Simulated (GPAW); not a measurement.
Two runs for the P K edge of atom 1 in BP (P6_3mc). Run A: GPAW, LDA, full core hole (charged cell), 12-atom cell with 5.5 Å between holes, 5×5×5 k points, dipole transitions, Gaussian full width 0.9 eV up to 4 eV, rising linearly to 3.5 eV at 25 eV. Run B differs in one choice.

Energy from the lowest empty level; intensity scaled to a mean of 1 over the first 20 eV:

```tsv
E (eV)	A	B
-2.00	0.00	0.00
-1.25	0.00	0.00
-0.50	0.01	0.03
0.25	0.28	0.42
1.00	1.03	1.27
1.75	1.55	1.70
2.50	1.56	1.68
3.25	1.61	1.75
4.00	1.48	1.34
4.75	1.11	1.10
5.50	0.92	0.92
6.25	0.92	1.04
7.00	1.01	1.00
7.75	0.95	0.91
8.50	0.88	0.89
9.25	0.87	0.83
10.00	0.80	0.77
10.75	0.76	0.81
11.50	0.79	0.88
12.25	0.84	0.93
13.00	0.90	1.00
13.75	1.01	1.14
14.50	1.17	1.21
15.25	1.26	1.14
16.00	1.21	0.98
16.75	1.07	0.78
17.50	0.87	0.62
18.25	0.69	0.55
19.00	0.60	0.52
19.75	0.56	0.51
20.50	0.54	0.50
21.25	0.52	0.49
22.00	0.51	0.48
22.75	0.49	0.48
23.50	0.48	0.48
24.25	0.47	0.48
25.00	0.47	0.48
25.75	0.47	0.49
```

What was changed?
a) the k mesh of the spectrum
b) the broadening
c) the k mesh of the field
d) the volume of the cell

(d): run B changes the volume scale from 1 to 1.06. Against the first run the r.m.s. difference is 12 %. The highest intensity below 16 eV goes from 3.6 eV (1.66) to 3.2 eV (1.75). Other settings could leave a like mark; this is the one that was changed.

What the underlying runs cost (GPAW, LDA, BP, cutoff 430 eV), all on 4 MPI ranks of Intel Xeon Platinum 8488C (Sapphire Rapids), shared host:

| run | atoms | k-mesh | spectrum's k-mesh | empty bands | core hole | wall time |
| --- | --- | --- | --- | --- | --- | --- |
| SCF | 4 | 9×9×5 | – | – | – | 5.3 s |
| core-level spectrum | 12 | 4×4×4 | 5×5×5 | 86 | FCH | 80 s |
| core-level spectrum | 12 | 4×4×4 | 5×5×5 | 91 | FCH | 83 s |

[Banner, clock and machine lines of the logs are left out without a mark of their own.]

[Logs are printed without paths, hosts, clocks, repeated set-up lines and the standing remarks that a program may print on its own settings, such as how far it seeks lower states.]

[Hosts, paths, dates, database ids (printed as entryN), source tags and the programs' standing remarks are cut or masked in the printed files.]

[Lists of maxima count a maximum above −3 eV only where it reaches 4 % of the highest in the window and stands out from its surroundings by 2 % of it (1.5 % where it reaches 55 %); shoulders and weaker maxima are passed over, and of the rest the first, up to two pre-edge ones and the few strongest are named.]
